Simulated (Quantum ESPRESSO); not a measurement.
## EuMoO3: parallel and opposed starts

A self-consistent run ends on one state, which hangs on the start. Several orders of EuMoO3 are started in Quantum ESPRESSO and their energies compared.

Program: Quantum ESPRESSO 7.5. Level of theory: PBE with U = 6 eV on Eu f and U = 2 eV on Mo d (atomic projectors); plane waves with SSSP 1.3 efficiency PBE potentials, no spin-orbit coupling. Results are calculated unless marked as measured.

Most raw output is cut from this account.

## Step 1: Set-up

Symmetry: Pm-3m, No. 221, cubic system. Conventional cell: a = 4.100 Å, b = 4.100 Å, c = 4.100 Å, α = 90.00°, β = 90.00°, γ = 90.00°. Eu has 12 O at 2.90 Å nearest. Nearest to Mo lie 6 O at 2.05 Å. O has 2 Mo at 2.05 Å and 4 Eu at 2.90 Å nearest. Farther neighbours and most contacts between anions are not listed.

The cell comes from Materials Project 2023-11-01, a database of computed structures, and need not be the stable phase.

## Step 2: Start 1: ferro ++

The signs are those of the starting moments on the seeded atoms, the atoms that are given a moment.

ASE passes magmoms on as starting_magnetization. pw.x reads values of 1 or more as Bohr magnetons; where all are smaller, it reads them as fractions of the valence charge.

Contents of pw.py:

```python
from ase import Atoms
from ase.calculators.espresso import Espresso, EspressoProfile

atoms = Atoms(['Eu', 'Mo', 'O', 'O', 'O'],
    cell=[[4.100221, 0.0, 0.0],
         [0.0, 4.100221, 0.0],
         [0.0, 0.0, 4.100221]],
    scaled_positions=[[0.0, 0.0, 0.0],
         [0.5, 0.5, 0.5],
         [0.5, 0.5, 0.0],
         [0.5, 0.0, 0.5],
         [0.0, 0.5, 0.5]],
    pbc=True,
    magmoms=[7.0, 2.0, 0.0, 0.0, 0.0])
input_data = {
    'control': {'calculation': 'scf', 'prefix': 'pwscf', 'outdir': './tmp', 'disk_io': 'nowf'},
    'system': {'ecutwfc': 60.0, 'ecutrho': 440.0, 'nbnd': 38, 'occupations': 'smearing', 'smearing': 'fd', 'degauss': 0.00734986, 'nspin': 2},
    'electrons': {'conv_thr': 1e-08, 'electron_maxstep': 150, 'mixing_beta': 0.3},
}
atoms.calc = Espresso(
    profile=EspressoProfile(command='mpirun -n 2 pw.x -nk 2', pseudo_dir='pseudo'),
    pseudopotentials={'O': 'O.pbe-n-kjpaw_psl.0.1.UPF', 'Eu': 'Eu.paw.z_17.atompaw.wentzcovitch.v1.2.upf', 'Mo': 'Mo_ONCV_PBE-1.0.oncvpsp.upf'},
    input_data=input_data,
    kpts=(6, 6, 6),
    koffset=(0, 0, 0),
    additional_cards=['HUBBARD {atomic}', 'U Eu-4f 6.0000', 'U Mo-4d 2.0000'])
energy = atoms.get_potential_energy(force_consistent=True)
print(f'free energy: {energy:.6f} eV')
print('site moments (muB):', atoms.get_magnetic_moments().round(3))
```

Contents of espresso.pwi:

```
&CONTROL
   calculation      = 'scf'
   outdir           = './tmp'
   prefix           = 'pwscf'
   disk_io          = 'nowf'
   pseudo_dir       = 'pseudo'
/
&SYSTEM
   nbnd             = 38
   ecutwfc          = 60.0
   ecutrho          = 440.0
   occupations      = 'smearing'
   degauss          = 0.00734986
   smearing         = 'fd'
   nspin            = 2
   starting_magnetization(1) = 7.0
   starting_magnetization(2) = 2.0
   starting_magnetization(3) = 0.0
   ntyp             = 3
   nat              = 5
   ibrav            = 0
/
&ELECTRONS
   electron_maxstep = 150
   conv_thr         = 1e-08
   mixing_beta      = 0.3
/
&IONS
/
&CELL
/
&FCP
/
&RISM
/
ATOMIC_SPECIES
Eu  151.964 Eu.paw.z_17.atompaw.wentzcovitch.v1.2.upf
Mo  95.95 Mo_ONCV_PBE-1.0.oncvpsp.upf
O  15.999 O.pbe-n-kjpaw_psl.0.1.UPF

K_POINTS automatic
6 6 6  0 0 0

CELL_PARAMETERS angstrom
4.10022100000000 0.00000000000000 0.00000000000000
0.00000000000000 4.10022100000000 0.00000000000000
0.00000000000000 0.00000000000000 4.10022100000000

ATOMIC_POSITIONS angstrom
Eu  0.0000000000 0.0000000000 0.0000000000  
Mo  2.0501105000 2.0501105000 2.0501105000  
O  2.0501105000 2.0501105000 0.0000000000  
O  2.0501105000 0.0000000000 2.0501105000  
O  0.0000000000 2.0501105000 2.0501105000  

HUBBARD {atomic}
U Eu-4f 6.0000
U Mo-4d 2.0000
```

On the command line:

```console
$ OMP_NUM_THREADS=1 python3 pw.py > pw.log
```

Elapsed: 96 s, on 2 MPI ranks of Arm Neoverse V2, shared host; peak memory 1.1 GiB; 3.2 min of CPU time.

Spin moment in the atom's sphere by atom:

```tsv
atom	spin moment in the atom's sphere (μB)
Eu1	6.87
Mo2	1.08
O3	0.01
O4	0.01
O5	0.01
```

Numbers from this step:

```
smearing term TS       : 0.06837 eV
magnetization          : 8.886 μB
absolute magnetization : 8.941 μB
final state            : ferromagnetic
```

## Step 3: Start 2: ferri +−

pw.py: that of step 2 with these lines changed.

```diff
@@ -13,6 +13,6 @@
     pbc=True,
-    magmoms=[7.0, 2.0, 0.0, 0.0, 0.0])
+    magmoms=[7.0, -2.0, 0.0, 0.0, 0.0])
 input_data = {
     'control': {'calculation': 'scf', 'prefix': 'pwscf', 'outdir': './tmp', 'disk_io': 'nowf'},
-    'system': {'ecutwfc': 60.0, 'ecutrho': 440.0, 'nbnd': 38, 'occupations': 'smearing', 'smearing': 'fd', 'degauss': 0.00734986, 'nspin': 2},
+    'system': {'ecutwfc': 60.0, 'ecutrho': 440.0, 'nbnd': 36, 'occupations': 'smearing', 'smearing': 'fd', 'degauss': 0.00734986, 'nspin': 2},
     'electrons': {'conv_thr': 1e-08, 'electron_maxstep': 150, 'mixing_beta': 0.3},
```

espresso.pwi: that of step 2 with these lines changed.

```diff
@@ -8,3 +8,3 @@
 &SYSTEM
-   nbnd             = 38
+   nbnd             = 36
    ecutwfc          = 60.0
@@ -16,3 +16,3 @@
    starting_magnetization(1) = 7.0
-   starting_magnetization(2) = 2.0
+   starting_magnetization(2) = -2.0
    starting_magnetization(3) = 0.0
```

On the command line:

```console
$ OMP_NUM_THREADS=1 python3 pw.py > pw.log
```

It took 96 s on 2 MPI ranks; peak memory 1.1 GiB.

Spin moment in the atom's sphere by atom:

```tsv
atom	spin moment in the atom's sphere (μB)
Eu1	6.85
Mo2	-1.07
O3	-0.05
O4	-0.05
O5	-0.05
```

Numbers from this step:

```
smearing term TS       : 0.06262 eV
magnetization          : 5.089 μB
absolute magnetization : 8.908 μB
final state            : ferrimagnetic
```

## Step 4: Run 3 (no spin polarisation)

pw.py: that of step 3 with these lines changed.

```diff
@@ -12,7 +12,6 @@
          [0.0, 0.5, 0.5]],
-    pbc=True,
-    magmoms=[7.0, -2.0, 0.0, 0.0, 0.0])
+    pbc=True)
 input_data = {
     'control': {'calculation': 'scf', 'prefix': 'pwscf', 'outdir': './tmp', 'disk_io': 'nowf'},
-    'system': {'ecutwfc': 60.0, 'ecutrho': 440.0, 'nbnd': 36, 'occupations': 'smearing', 'smearing': 'fd', 'degauss': 0.00734986, 'nspin': 2},
+    'system': {'ecutwfc': 60.0, 'ecutrho': 440.0, 'nbnd': 34, 'occupations': 'smearing', 'smearing': 'fd', 'degauss': 0.00734986},
     'electrons': {'conv_thr': 1e-08, 'electron_maxstep': 150, 'mixing_beta': 0.3},
@@ -28,2 +27 @@
 print(f'free energy: {energy:.6f} eV')
-print('site moments (muB):', atoms.get_magnetic_moments().round(3))
```

On the command line:

```console
$ OMP_NUM_THREADS=1 python3 pw.py > pw.log
```

It took 88 s on 2 MPI ranks; peak memory 0.97 GiB.

Read from the output:

| Quantity | Value |
| --- | --- |
| smearing term TS | 0.3443 eV |
| final state | non-magnetic (no spin polarisation) |

## Step 5: What a mistake does

As a test, an input with a fault in it is run.

Contents of pw.in:

```
&CONTROL
  calculation = 'scf'
  prefix = 'pwscf'
  outdir = './tmp'
  pseudo_dir = './pseudo'
  disk_io = 'nowf'
/
&SYSTEM
  ibrav = 0
  nat = 5
  ntyp = 3
  ecutwfc = 8
  ecutrho = 440
  nbnd = 38
  occupations = 'smearing'
  smearing = 'fd'
  degauss = 0.00734986
  nspin = 2
  starting_magnetization(1) = 0.4118
  starting_magnetization(2) = 0.1429
  starting_magnetization(3) = 0
/
&ELECTRONS
  conv_thr = 1d-08
  electron_maxstep = 50
  mixing_beta = 0.3
/
ATOMIC_SPECIES
Eu    151.9640 Eu.paw.z_17.atompaw.wentzcovitch.v1.2.upf
Mo     95.9500 Mo_ONCV_PBE-1.0.oncvpsp.upf
O      15.9990 O.pbe-n-kjpaw_psl.0.1.UPF
CELL_PARAMETERS angstrom
   4.1002210000    0.0000000000    0.0000000000
   0.0000000000    4.1002210000    0.0000000000
   0.0000000000    0.0000000000    4.1002210000
ATOMIC_POSITIONS crystal
Eu      0.0000000000    0.0000000000    0.0000000000
Mo      0.5000000000    0.5000000000    0.5000000000
O       0.5000000000    0.5000000000    0.0000000000
O       0.5000000000    0.0000000000    0.5000000000
O       0.0000000000    0.5000000000    0.5000000000
K_POINTS automatic
6 6 6 0 0 0
HUBBARD {atomic}
U Eu-4f 6.0000
U Mo-4d 2.0000
```

On the command line:

```console
$ OMP_NUM_THREADS=1 mpirun -n 2 pw.x -nk 2 -in pw.in > pw.out
```

It took 52 s on 2 MPI ranks; peak memory 0.84 GiB; 1.7 min of CPU time.

The run converged, but its input is faulty, so its numbers are not to be trusted.

The fault in the input: a cutoff far too low.

Side by side:

```tsv
quantity	this run	same start on sound input	difference
largest moment (μB)	3.876e-4	6.8708	-6.87
magnetization (μB)	0	8.886	-8.89
absolute magnetization (μB)	0	8.941	-8.94
```

One result that differs is the largest moment, 3.9e-4 μB against 6.87 μB.

## Step 6: The states side by side

An order is kept where moments of 0.15 μB or more survive with the typed signs; meshes match where a doubled cell samples the same k points as the first cell.

Ferrimagnetic means that a moment over 0.15 μB on a transition or rare-earth metal, induced ones included, opposes the net moment. Orders:

```tsv
start	final state	typed order kept	energy over the lowest (meV a seeded atom)	largest site moment (μB)	net moment (μB a cell of the first run)	mesh matched	CPU time (s)
ferro ++	ferromagnetic	yes	21.54	6.871	8.886	yes	191.7
ferri +-	ferrimagnetic	yes	0	6.848	5.089	yes	191.1
no spin polarisation	non-magnetic	-	4972	0	0	yes	175.4
```

## Step 7: Occupations of the corrected shells in the lowest state

Occupations of the Hubbard shells:

```tsv
block	type	shell	spin	electrons	occupation numbers
1	Eu	4f	up	6.948	0.978 0.994 0.994 0.994 0.996 0.996 0.996
1	Eu	4f	down	0.0171	0.001 0.001 0.001 0.003 0.004 0.004 0.004
2	Mo	4d	up	2.023	0.334 0.334 0.334 0.510 0.510
2	Mo	4d	down	3.581	0.537 0.537 0.836 0.836 0.836
```

## Step 8: Summary of results

| Quantity | Value |
| --- | --- |
| lowest state found | ferrimagnetic (from ferri +-) |
| largest site moment | 6.85 μB |
| next state with moments | ferromagnetic, 21.5 meV a seeded atom higher |
| state without moments (under the same U) | 4972 meV a seeded atom higher |

In words: Under a U the spinless run pays the Hubbard penalty of a partly filled shell, so its energy overstates what forming the moments gains. Only these 3 starts were compared; other wavevectors, canted and longer-period orders were not. The 4f shell is half filled, so the spin-only picture is fair. Energies are free energies at an electronic temperature of 1160 K, which lowers moments and differences where the moments are itinerant. Degenerate orbitals of a corrected shell are partly filled. Whether a state of lower symmetry lies under this one was not tested; under a U it often does.

[Logs and program files are shortened in this print: banners, set-up blocks, solver, clock and traceback lines can be left out without a mark of their own.]

[Logs are printed without paths, hosts, clocks, repeated set-up lines and the standing remarks that a program may print on its own settings, such as how far it seeks lower states.]

[Hosts, paths, dates, database ids (printed as entryN), source tags and the programs' standing remarks are cut or masked in the printed files.]

[Where a cell is said to come from a database of computed structures, the database is the Materials Project.]
